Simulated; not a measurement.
## V_F (0) in a 64-atom cell of BaSnF6 (R-3)

Wanted: the geometry of V_F at charge 0 in BaSnF6 (R-3), and the states that it brings. We take a cell of 64 host atoms with 1 F taken out.

Main program and level: unnamed code; plane-wave PAW DFT, LDA; relaxation and single points of a defect supercell.

## 1. Starting point

The cell holds 63 atoms: 8 Ba, 8 Sn and 47 F. Its edges and angles: a = 9.621 Å, b = 9.621 Å, c = 9.621 Å, α = 97.2°, β = 97.2°, γ = 97.2°. It derives from BaSnF6 (space group R-3). Nearest the centre at fractional (0.634, 0.577, 0.283): Sn50 at 1.97 Å, F51 at 2.66 Å, F55 at 2.66 Å, Ba56 at 2.72 Å, F38 at 2.72 Å, F21 at 2.72 Å, F7 at 2.77 Å, Ba49 at 2.83 Å.

Screening for the image-charge correction: ε∞ = (2.53, 2.53, 2.65), ε0 = (8.72, 8.72, 8.58), computed on the host (DFPT, LDA).

The cell's shortest repeat is 9.6 Å.

The run is spin-polarised, with the moment locked to 1 μB.

## 2. Relaxation, LDA

Each atom starts 0.03 Å or so off its site in a random direction. Forces are taken at the zone centre alone. The electron count is odd, so at least one spin is unpaired; this run locks the moment at 1 μB.

Input file q0_M1.relax/input.yaml:

```yaml
crystal:
  lattice:
    - [7.21726092, 4.1668875, 4.80695195]
    - [-7.21726092, 4.1668875, 4.80695195]
    - [0.0, -8.3337751, 4.80695187]
  atoms:
    - { symbol: Ba, position: [0.0, 0.0, 0.0] }
    - { symbol: Sn, position: [0.25, 0.25, 0.25] }
    - { symbol: F, position: [0.13394895, 0.07730371, 0.28328104] }
    - { symbol: F, position: [0.28328104, 0.13394895, 0.07730371] }
    - { symbol: F, position: [0.42269629, 0.21671896, 0.36605105] }
    - { symbol: F, position: [0.21671896, 0.36605105, 0.42269629] }
    - { symbol: F, position: [0.36605105, 0.42269629, 0.21671896] }
    - { symbol: F, position: [0.07730371, 0.28328104, 0.13394895] }
    - { symbol: Ba, position: [0.0, 0.0, 0.5] }
    - { symbol: Sn, position: [0.25, 0.25, 0.75] }
    - { symbol: F, position: [0.13394895, 0.07730371, 0.78328104] }
    - { symbol: F, position: [0.28328104, 0.13394895, 0.57730371] }
    - { symbol: F, position: [0.42269629, 0.21671896, 0.86605105] }
    - { symbol: F, position: [0.21671896, 0.36605105, 0.92269629] }
    - { symbol: F, position: [0.36605105, 0.42269629, 0.71671896] }
    - { symbol: F, position: [0.07730371, 0.28328104, 0.63394895] }
    - { symbol: Ba, position: [0.0, 0.5, 0.0] }
    - { symbol: Sn, position: [0.25, 0.75, 0.25] }
    - { symbol: F, position: [0.13394895, 0.57730371, 0.28328104] }
    - { symbol: F, position: [0.28328104, 0.63394895, 0.07730371] }
    - { symbol: F, position: [0.42269629, 0.71671896, 0.36605105] }
    - { symbol: F, position: [0.21671896, 0.86605105, 0.42269629] }
    - { symbol: F, position: [0.36605105, 0.92269629, 0.21671896] }
    - { symbol: F, position: [0.07730371, 0.78328104, 0.13394895] }
    - { symbol: Ba, position: [0.0, 0.5, 0.5] }
    - { symbol: Sn, position: [0.25, 0.75, 0.75] }
    - { symbol: F, position: [0.13394895, 0.57730371, 0.78328104] }
    - { symbol: F, position: [0.28328104, 0.63394895, 0.57730371] }
    - { symbol: F, position: [0.42269629, 0.71671896, 0.86605105] }
    - { symbol: F, position: [0.21671896, 0.86605105, 0.92269629] }
    - { symbol: F, position: [0.36605105, 0.92269629, 0.71671896] }
    - { symbol: F, position: [0.07730371, 0.78328104, 0.63394895] }
    - { symbol: Ba, position: [0.5, 0.0, 0.0] }
    - { symbol: Sn, position: [0.75, 0.25, 0.25] }
    - { symbol: F, position: [0.63394895, 0.07730371, 0.28328104] }
    - { symbol: F, position: [0.78328104, 0.13394895, 0.07730371] }
    - { symbol: F, position: [0.92269629, 0.21671896, 0.36605105] }
    - { symbol: F, position: [0.71671896, 0.36605105, 0.42269629] }
    - { symbol: F, position: [0.86605105, 0.42269629, 0.21671896] }
    - { symbol: F, position: [0.57730371, 0.28328104, 0.13394895] }
    - { symbol: Ba, position: [0.5, 0.0, 0.5] }
    - { symbol: Sn, position: [0.75, 0.25, 0.75] }
    - { symbol: F, position: [0.63394895, 0.07730371, 0.78328104] }
    - { symbol: F, position: [0.78328104, 0.13394895, 0.57730371] }
    - { symbol: F, position: [0.92269629, 0.21671896, 0.86605105] }
    - { symbol: F, position: [0.71671896, 0.36605105, 0.92269629] }
    - { symbol: F, position: [0.86605105, 0.42269629, 0.71671896] }
    - { symbol: F, position: [0.57730371, 0.28328104, 0.63394895] }
    - { symbol: Ba, position: [0.5, 0.5, 0.0] }
    - { symbol: Sn, position: [0.75, 0.75, 0.25] }
    - { symbol: F, position: [0.78328104, 0.63394895, 0.07730371] }
    - { symbol: F, position: [0.92269629, 0.71671896, 0.36605105] }
    - { symbol: F, position: [0.71671896, 0.86605105, 0.42269629] }
    - { symbol: F, position: [0.86605105, 0.92269629, 0.21671896] }
    - { symbol: F, position: [0.57730371, 0.78328104, 0.13394895] }
    - { symbol: Ba, position: [0.5, 0.5, 0.5] }
    - { symbol: Sn, position: [0.75, 0.75, 0.75] }
    - { symbol: F, position: [0.63394895, 0.57730371, 0.78328104] }
    - { symbol: F, position: [0.78328104, 0.63394895, 0.57730371] }
    - { symbol: F, position: [0.92269629, 0.71671896, 0.86605105] }
    - { symbol: F, position: [0.71671896, 0.86605105, 0.92269629] }
    - { symbol: F, position: [0.86605105, 0.92269629, 0.71671896] }
    - { symbol: F, position: [0.57730371, 0.78328104, 0.63394895] }
  host:
    repeats: [2, 2, 2]
    atoms:
      - { symbol: Ba, position: [0.0, 0.0, 0.0] }
      - { symbol: Sn, position: [0.5, 0.5, 0.5] }
      # ... 6 more atoms of the perfect host
basis:
  ecutwfc: 420
  xc_grid: 2
hamiltonian:
  xc: lda
kpoints:
  mp_grid: { grid: [1, 1, 1] }
magnetization:
  spin_polarized: true
  initial_magnetization: 1
  spin_locking: { lock_magnetization: hard }
scf:
  occupations: { method: fixed }
  max_iter: 60
output:
  forces: true
  charged_corrections:
    epsilon: [2.53, 2.53, 2.65]
    static_epsilon: [8.72, 8.72, 8.58]
    defect_position: [0.635119, 0.58194, 0.284689]
relax:
  f_tol: 0.02
  max_steps: 80
  random_displacement: { amplitude: 0.03, seed: 2700 }
checkpoint:
  write: "../q0_M1.relax.run"
  compress: false
  write_wavefunctions: true
  write_every: 100000
```

Run with:

```
$ dft run input.yaml --threads 4 --pin off --max-ram 6594MiB --backend cpu --events-out ev --progress --plain --runs-dir out
```

Numbers of over 12 decimals in the logs are rounded to 6 here.

What it wrote:

```text
[... repeated set-up lines and file paths are left out, and long positions are rounded to six places ...]
Engine: dft, aarch64-unknown-linux-gnu
Pseudopotentials: kind: paw
Pseudopotential: Ba, paw, valence charge 10, recommended cutoff 420 eV (normal), Ba.paw
Pseudopotential: Sn, paw, valence charge 14, recommended cutoff 420 eV (normal), Sn.paw
Pseudopotential: F, paw, valence charge 7, recommended cutoff 420 eV (normal), F.paw
Functional definition: SPW92
  exchange = slater_x
  correlation = pw_c
Crystal: 63 atoms, lattice volume = 867.372 Å³
Basis set: ecut = 420 eV, 16907 PW (Γ), exchange–correlation on 144×144×144 points (8 copies of the dense FFT grid, shifted against one another)
Bands: 324, of which v1, the nominal top of the filled ones, is band 261 counted from 1 (260 counted from 0)
Symmetry: 1 space group operations
k-points: 1
Non-local potential: Ba, projectors of the file, l = 0: 3, l = 1: 2, l = 2: 2, l = 3: 2
Non-local potential: Sn, projectors of the file, l = 0: 2, l = 1: 2, l = 2: 2, l = 3: 2
Non-local potential: F, projectors of the file, l = 0: 2, l = 1: 2, l = 2: 1
PAW form: soft (Blöchl's): semilocal exchange-correlation on the pseudo side does not see the compensation charge
PAW frozen core: Ba, regenerated for the run's functional, and the local potential with it (the file was generated under x = pbe(κ = 0.804, μ = 0.219515), c = pbe(β = 0.066725))
PAW frozen core: Sn, regenerated for the run's functional, and the local potential with it (the file was generated under x = pbe(κ = 0.804, μ = 0.219515), c = pbe(β = 0.066725))
PAW frozen core: F, regenerated for the run's functional, and the local potential with it (the file was generated under x = pbe(κ = 0.804, μ = 0.219515), c = pbe(β = 0.066725))
PAW one-centre angular grid: Ba, 194 points (default); XC on 64 Gauss nodes
PAW one-centre angular grid: Sn, 590 points (default); XC on 64 Gauss nodes
PAW one-centre angular grid: F, 110 points (default); XC on 64 Gauss nodes
Initial density: superposition of atomic densities (chi_scale 0.1, normalization cell, long waves kept (reshape's long-wave potential 0.20 eV rms))
Starting moments: Σ|m| = 1 μB on 63 of 63 sites
Initial wavefunctions: pseudopotential atomic-orbital guess
Functional: x = slater, c = lda
SCF iter   1: F=—  HF=-130679.726695 eV  |F-HF|=—  |Δ(HF+E_count)|=         —  Δρ=5.73e-2 (↑5.73e-2 ↓5.72e-2)  dr2=1.03e2  dr2_m=1.36e-1  M=1.000 μB ∫|m|=1.055 μB  β_m=0.30  ethr=3.10e-3  ⟨swp⟩=8.0  Hψ=2454  notcnv=0  defer=122
preconditioner: auto → Resta (q_TF=auto, 2.506 Å⁻¹)  ε∞=3.7  [insulator: Δε(μ)=2.150 eV  Ē_g=17.116 eV  n_scr=212 (ndim 8)  ℏωp=28.3 eV  f_vac=0.002  ε∞_Penn≈3.7]
spin=Collinear: Resta preconditioning applied to the charge; magnetization (m = ρ↑ − ρ↓) channel mixes plain (no charge-response kernel on spin).
SCF iter   2: F=—  HF=-130655.476785 eV  |F-HF|=—  |Δ(HF+E_count)|=    2.42e1  Δρ=2.62e-2 (↑2.60e-2 ↓2.62e-2)  dr2=3.04e1  dr2_m=7.41e-2  M=1.000 μB ∫|m|=1.046 μB  β_m=0.43  ethr=3.10e-3  ⟨swp⟩=3.5  Hψ=1204  notcnv=0  defer=120
SCF iter   3: F=—  HF=-130644.875541 eV  |F-HF|=—  |Δ(HF+E_count)|=    1.06e1  Δρ=1.00e-2 (↑9.74e-3 ↓1.00e-2)  dr2=6.41e0  dr2_m=1.17e-2  M=1.000 μB ∫|m|=1.039 μB  β_m=0.62  ethr=3.10e-3  ⟨swp⟩=3.5  Hψ=1172  notcnv=0  defer=119
SCF iter   4: F=—  HF=-130641.579767 eV  |F-HF|=—  |Δ(HF+E_count)|=    3.30e0  Δρ=2.54e-3 (↑2.52e-3 ↓2.54e-3)  dr2=2.41e-1  dr2_m=4.59e-4  M=1.000 μB ∫|m|=1.047 μB  β_m=0.79  ethr=1.23e-3  ⟨swp⟩=3.5  Hψ=1243  notcnv=0  defer=120
SCF iter   5: F=—  HF=-130641.531674 eV  |F-HF|=—  |Δ(HF+E_count)|=   4.81e-2  Δρ=1.63e-3 (↑1.63e-3 ↓1.63e-3)  dr2=5.96e-2  dr2_m=5.62e-5  M=1.000 μB ∫|m|=1.047 μB  β_m=0.72  ethr=4.62e-5  ⟨swp⟩=3.5  Hψ=963  notcnv=0  defer=123
SCF iter   6: F=—  HF=-130641.517700 eV  |F-HF|=—  |Δ(HF+E_count)|=   1.40e-2  Δρ=5.04e-4 (↑4.93e-4 ↓5.04e-4)  dr2=5.93e-3  dr2_m=4.06e-6  M=1.000 μB ∫|m|=1.047 μB  β_m=0.69  ethr=1.14e-5  ⟨swp⟩=4.0  Hψ=1129  notcnv=0  defer=123
SCF iter   7: F=—  HF=-130641.518220 eV  |F-HF|=—  |Δ(HF+E_count)|=   5.20e-4  Δρ=9.53e-5 (↑9.51e-5 ↓9.53e-5)  dr2=2.74e-4  dr2_m=6.19e-7  M=1.000 μB ∫|m|=1.047 μB  β_m=0.80  ethr=1.14e-6  ⟨swp⟩=2.0  Hψ=1054  notcnv=0  defer=123
SCF iter   8: F=—  HF=-130641.518308 eV  |F-HF|=—  |Δ(HF+E_count)|=   8.84e-5  Δρ=7.24e-5 (↑7.04e-5 ↓7.24e-5)  dr2=1.03e-4  dr2_m=1.30e-7  M=1.000 μB ∫|m|=1.047 μB  β_m=0.66  ethr=5.26e-8  ⟨swp⟩=2.5  Hψ=1019  notcnv=0  defer=123
SCF iter   9: F=-130641.518287 eV  HF=-130641.518286 eV  |F-HF|=3.61e-7  |Δ(HF+E_count)|=   2.17e-5  Δρ=1.12e-5 (↑1.09e-5 ↓1.12e-5)  dr2=3.44e-6  dr2_m=9.29e-9  M=1.000 μB ∫|m|=1.047 μB  ethr=1.92e-9  ⟨swp⟩=3.5  Hψ=2695  notcnv=0
SCF 1 converged in 9 iterations: F = -130641.518287 eV  dr2 = 3.44e-6
  greatest PAW one-centre occupation: 0.999 electrons in one spin orbital (limit 2), on the Sn atom at site 49 (counted from 0), in its partial waves of l = 2
relax step   1: F+E_penalty+E_count = -130641.51828663 eV  Δ(F+E_penalty+E_count) = +0.000e0 eV  max|allowed force component| = 1.720e0 eV/Å  Δτ_max = 0.0000 Å  (9 SCF iters, dr2 threshold 1.00e-5 eV, accepted)
[... the SCF cycles and remarks between the steps are left out from here to the last step ...]
relax step   2: F+E_penalty+E_count = -130642.01408277 eV  Δ(F+E_penalty+E_count) = -4.958e-1 eV  max|allowed force component| = 7.571e-1 eV/Å  Δτ_max = 0.1909 Å  (6 SCF iters, dr2 threshold 1.00e-4 eV, accepted)
relax step   3: F+E_penalty+E_count = -130642.20827953 eV  Δ(F+E_penalty+E_count) = -1.942e-1 eV  max|allowed force component| = 4.662e-1 eV/Å  Δτ_max = 0.1400 Å  (7 SCF iters, dr2 threshold 3.58e-5 eV, accepted)
relax step   4: F+E_penalty+E_count = -130642.25349901 eV  Δ(F+E_penalty+E_count) = -4.522e-2 eV  max|allowed force component| = 9.574e-2 eV/Å  Δτ_max = 0.0513 Å  (5 SCF iters, dr2 threshold 4.21e-5 eV, accepted)
relax step   5: F+E_penalty+E_count = -130642.25810618 eV  Δ(F+E_penalty+E_count) = -4.607e-3 eV  max|allowed force component| = 2.183e-2 eV/Å  Δτ_max = 0.0241 Å  (7 SCF iters, dr2 threshold 5.73e-7 eV, accepted)
SCF iter   1: F=—  HF=-130642.258009 eV  |F-HF|=—  |Δ(HF+E_count)|=         —  Δρ=4.84e-4 (↑4.01e-4 ↓4.84e-4)  dr2=3.15e-3  dr2_m=1.04e-4  M=1.000 μB ∫|m|=1.062 μB  β_m=0.30  ethr=4.12e-6  ⟨swp⟩=5.0  Hψ=1603  notcnv=0  defer=123
SCF iter   2: F=—  HF=-130642.257287 eV  |F-HF|=—  |Δ(HF+E_count)|=   7.22e-4  Δρ=3.20e-4 (↑2.62e-4 ↓3.20e-4)  dr2=1.28e-3  dr2_m=5.14e-5  M=1.000 μB ∫|m|=1.062 μB  β_m=0.55  ethr=6.05e-7  ⟨swp⟩=2.0  Hψ=1126  notcnv=0  defer=121
SCF iter   3: F=—  HF=-130642.256858 eV  |F-HF|=—  |Δ(HF+E_count)|=   4.29e-4  Δρ=4.79e-5 (↑4.03e-5 ↓4.79e-5)  dr2=3.44e-5  dr2_m=1.38e-6  M=1.000 μB ∫|m|=1.062 μB  β_m=0.59  ethr=2.45e-7  ⟨swp⟩=2.0  Hψ=1040  notcnv=0  defer=112
SCF iter   4: F=—  HF=-130642.258431 eV  |F-HF|=—  |Δ(HF+E_count)|=   1.57e-3  Δρ=1.95e-5 (↑1.73e-5 ↓1.95e-5)  dr2=7.14e-6  dr2_m=1.73e-7  M=1.000 μB ∫|m|=1.062 μB  β_m=0.64  ethr=6.60e-9  ⟨swp⟩=2.0  Hψ=987  notcnv=0  defer=112
SCF iter   5: F=—  HF=-130642.258430 eV  |F-HF|=—  |Δ(HF+E_count)|=   6.91e-7  Δρ=3.87e-6 (↑3.87e-6 ↓3.72e-6)  dr2=5.94e-7  dr2_m=3.05e-9  M=1.000 μB ∫|m|=1.062 μB  β_m=0.74  ethr=1.37e-9  ⟨swp⟩=2.0  Hψ=987  notcnv=0  defer=112
iter 6 did not close the SCF: its close was put off for a magnetic moment that had not settled (scf_convergence_deferred on its scf_iter line)
SCF iter   6: F=-130642.258430 eV  HF=-130642.258430 eV  |F-HF|=5.48e-8  |Δ(HF+E_count)|=   1.19e-7  Δρ=2.13e-6 (↑1.78e-6 ↓2.13e-6)  dr2=8.85e-8  dr2_m=8.57e-10  M=1.000 μB ∫|m|=1.062 μB  β_m=0.71  ethr=1.92e-11  ⟨swp⟩=5.0  Hψ=2353  notcnv=0
SCF iter   7: F=-130642.258430 eV  HF=-130642.258430 eV  |F-HF|=7.92e-9  |Δ(HF+E_count)|=   9.21e-9  Δρ=9.21e-7 (↑8.92e-7 ↓9.21e-7)  dr2=1.84e-8  dr2_m=1.50e-10  M=1.000 μB ∫|m|=1.062 μB  ethr=1.70e-11  ⟨swp⟩=2.0  Hψ=1913  notcnv=0
SCF 6 converged in 7 iterations: F = -130642.258430 eV  dr2 = 1.84e-8
relax step   6: F+E_penalty+E_count = -130642.25843025 eV  Δ(F+E_penalty+E_count) = -3.241e-4 eV  max|allowed force component| = 9.029e-3 eV/Å  Δτ_max = 0.0110 Å  (7 SCF iters, accepted)
NSCF: frozen V_eff on 1 k-points
the band table was solved once a step of the walk had ended and its energy, with any forces and stress, was formed, with the checks that follow a solve (2893 applications of the Hamiltonian). They found nothing against the state; [...]
SCF converged after 7 iterations
Stability checked in part: among states of this total moment the steps that led to this state did not find it unstable. No probe was made; neither looks for a lower state of another moment (fixed_total_moment; see scf.lower_state_search)
Magnetization: 1.0000 μB (261.0000 up, 260.0000 down)
Absolute magnetization: 1.0360 μB (∫|ρ↑−ρ↓|, with the PAW one-centre terms)
Spin contamination: 0.0007 ħ² per cell (⟨S²⟩ above its minimum at these occupations)
Per-site moments (μB) at R_I (Å): [(0.000165073, 1.115435), (0.000330556, 0.808763), (6.461164937606954e-5, 0.814391), [... 60 left out ...]
Free energy (F): -130642.258430 eV
Harris-Foulkes:  -130642.258430 eV  (|F-HF|=7.92e-9)
Internal energy: -130642.258430 eV  (E = F + TS)
E sigma→0 (E₀):  -130642.258430 eV
Fermi energy:    7.236257 (↑ 7.236257, ↓ 3.973447) eV
--- Per-component energies (eV) ---
  E_band       = -2483.428960
  E_kinetic    = 12533.175870
  E_local      = -37926.957147  (includes V_loc(G=0)·N_el)
  E_nonlocal   = 3842.789673
  E_hartree    = 16063.372074
  E_xc         = -8011.582842
  E_vxc        = -6601.801625  (∫ρ·V_xc dr)
  E_paw        = -81335.121961  (= ΣΔE_a)
  E_vpaw       = -6457.474182  (= ΣTr[D̂ρ^β])
  E_aug_tail   = 0.094778  (compensation charges beyond the density's cutoff)
  E_ewald      = -35819.011015
  E_core_change = 10.982141  (= ΣΔE_core)
  E_smearing   = -0.000000  (= −TS)
  E_closure    = 0.000000  (closes the sum)
  Σ components = -130642.258430   (vs F -130642.258430, Δ=0.00e0)
--- Forces (eV/Å), atoms counted from 1 ---
  atom   1  Ba     0.00157516    -0.00233296     0.00004683
  atom   2  Sn    -0.00019126     0.00012563     0.00250896
  [... 4 atoms left out ...]
  atom   7  F      0.00142834     0.00144568    -0.00058582
  [... 13 atoms left out ...]
  atom  21  F     -0.00056217    -0.00070667    -0.00078470
  [... 16 atoms left out ...]
  atom  38  F      0.00137000     0.00017998     0.00011892
  [... 10 atoms left out ...]
  atom  49  Ba    -0.00070450     0.00003793     0.00088133
  atom  50  Sn     0.00067685     0.00875987    -0.00245026
  atom  51  F      0.00430129     0.00283390    -0.00464544
  atom  52  F      0.00430853     0.00045874    -0.00076677
  atom  53  F      0.00188037    -0.00058061     0.00269087
  [... 1 atom left out ...]
  atom  55  F     -0.00101417     0.00035834    -0.00466410
  atom  56  Ba    -0.00044452     0.00342410     0.00045486
  [... 7 atoms left out ...]
  max |Σ_I F_I| component: 3.62e-5 eV/Å
--- Band table (eV) ---
  k-point 0 ↑: bands = ["-18.9039", "-18.8021", "-18.7557", "-18.7426", [... 316 left out ...] "15.6112", "15.6970", "15.7206", "15.7961"]
  k-point 0 ↓: bands = ["-18.9018", "-18.8002", "-18.7538", "-18.7413", [... 316 left out ...] "15.6350", "15.7283", "15.7559", "15.8020"]
--- Relaxed structure (6 steps of the walk, 6 accepted, 0 SCFs on fresh bases) ---
  F+E_penalty+E_count = -130642.25843025 eV   max|allowed force component| = 9.029e-3 eV/Å
  atoms:
    - { symbol: Ba, position: [-0.002686, -0.003348, 0.003934] }
    - { symbol: Sn, position: [0.251693, 0.252097, 0.248602] }
    [... 4 atoms left out ...]
    - { symbol: F, position: [0.373497, 0.424184, 0.219387] }
    [... 13 atoms left out ...]
    - { symbol: F, position: [0.429755, 0.706726, 0.359891] }
    [... 16 atoms left out ...]
    - { symbol: F, position: [0.708608, 0.380557, 0.411407] }
    [... 10 atoms left out ...]
    - { symbol: Ba, position: [0.497851, 0.500938, -0.010823] }
    - { symbol: Sn, position: [0.744954, 0.739754, 0.259042] }
    - { symbol: F, position: [0.776062, 0.623682, 0.075424] }
    - { symbol: F, position: [0.934669, 0.721464, 0.371768] }
    - { symbol: F, position: [0.721466, 0.878714, 0.430013] }
    [... 1 atom left out ...]
    - { symbol: F, position: [0.569910, 0.773984, 0.130890] }
    - { symbol: Ba, position: [0.492412, 0.496263, 0.509308] }
    [... 7 atoms left out ...]
```

It took 82 s on 4 threads of Arm Neoverse V1, shared host; peak memory 1.9 GiB.

Relaxation path:

```
step  energy less that of the first step (eV)  largest force component (eV/Å)
   1                                   0.0000                          1.7199
   2                                  -0.4958                          0.7571
   3                                  -0.6900                          0.4662
   4                                  -0.7352                          0.0957
   5                                  -0.7398                          0.0218
   6                                  -0.7401                          0.0090
```

The atoms that moved most (Å, from the sites as typed, ahead of the random displacement, the mean shift of all atoms taken out):

```
atom      dx      dy      dz  length
 F38  -0.162   0.119  -0.019   0.202
Sn50   0.039  -0.141  -0.026   0.149
 F53  -0.056   0.009   0.123   0.136
 F21   0.124   0.037  -0.040   0.135
Ba56  -0.027  -0.127  -0.006   0.130
 F52   0.053   0.020   0.112   0.126
 F54   0.028  -0.050  -0.104   0.119
 F51   0.023  -0.059  -0.089   0.109
```

The largest force component ends at 0.0090 eV/Å, within the tolerance of 0.02 eV/Å. The energy fell by 0.74 eV, counted from the randomly displaced start.

The atoms nearest to the centre after the run:

```
atom  distance (Å)
Sn50         1.836
 F38         2.515
 F21         2.588
 F51         2.612
 F55         2.621
  F7         2.699
Ba56         2.845
 F59         2.903
 F40         2.914
Ba49         2.927
 F39         2.927
```

(Continued in part 2 of 2.)

[Logs are printed without paths, hosts, clocks, repeated set-up lines and the standing remarks that a program may print on its own settings, such as how far it seeks lower states.]

[Hosts, paths, dates, database ids (printed as entryN), source tags and the programs' standing remarks are cut or masked in the printed files.]

[A defect's name tells the site on which it was built; relaxed atoms can leave that site.]

[For some hosts the program warned that the k-mesh of the response run may be too coarse for force constants and the static dielectric constant; such warnings are not shown here.]
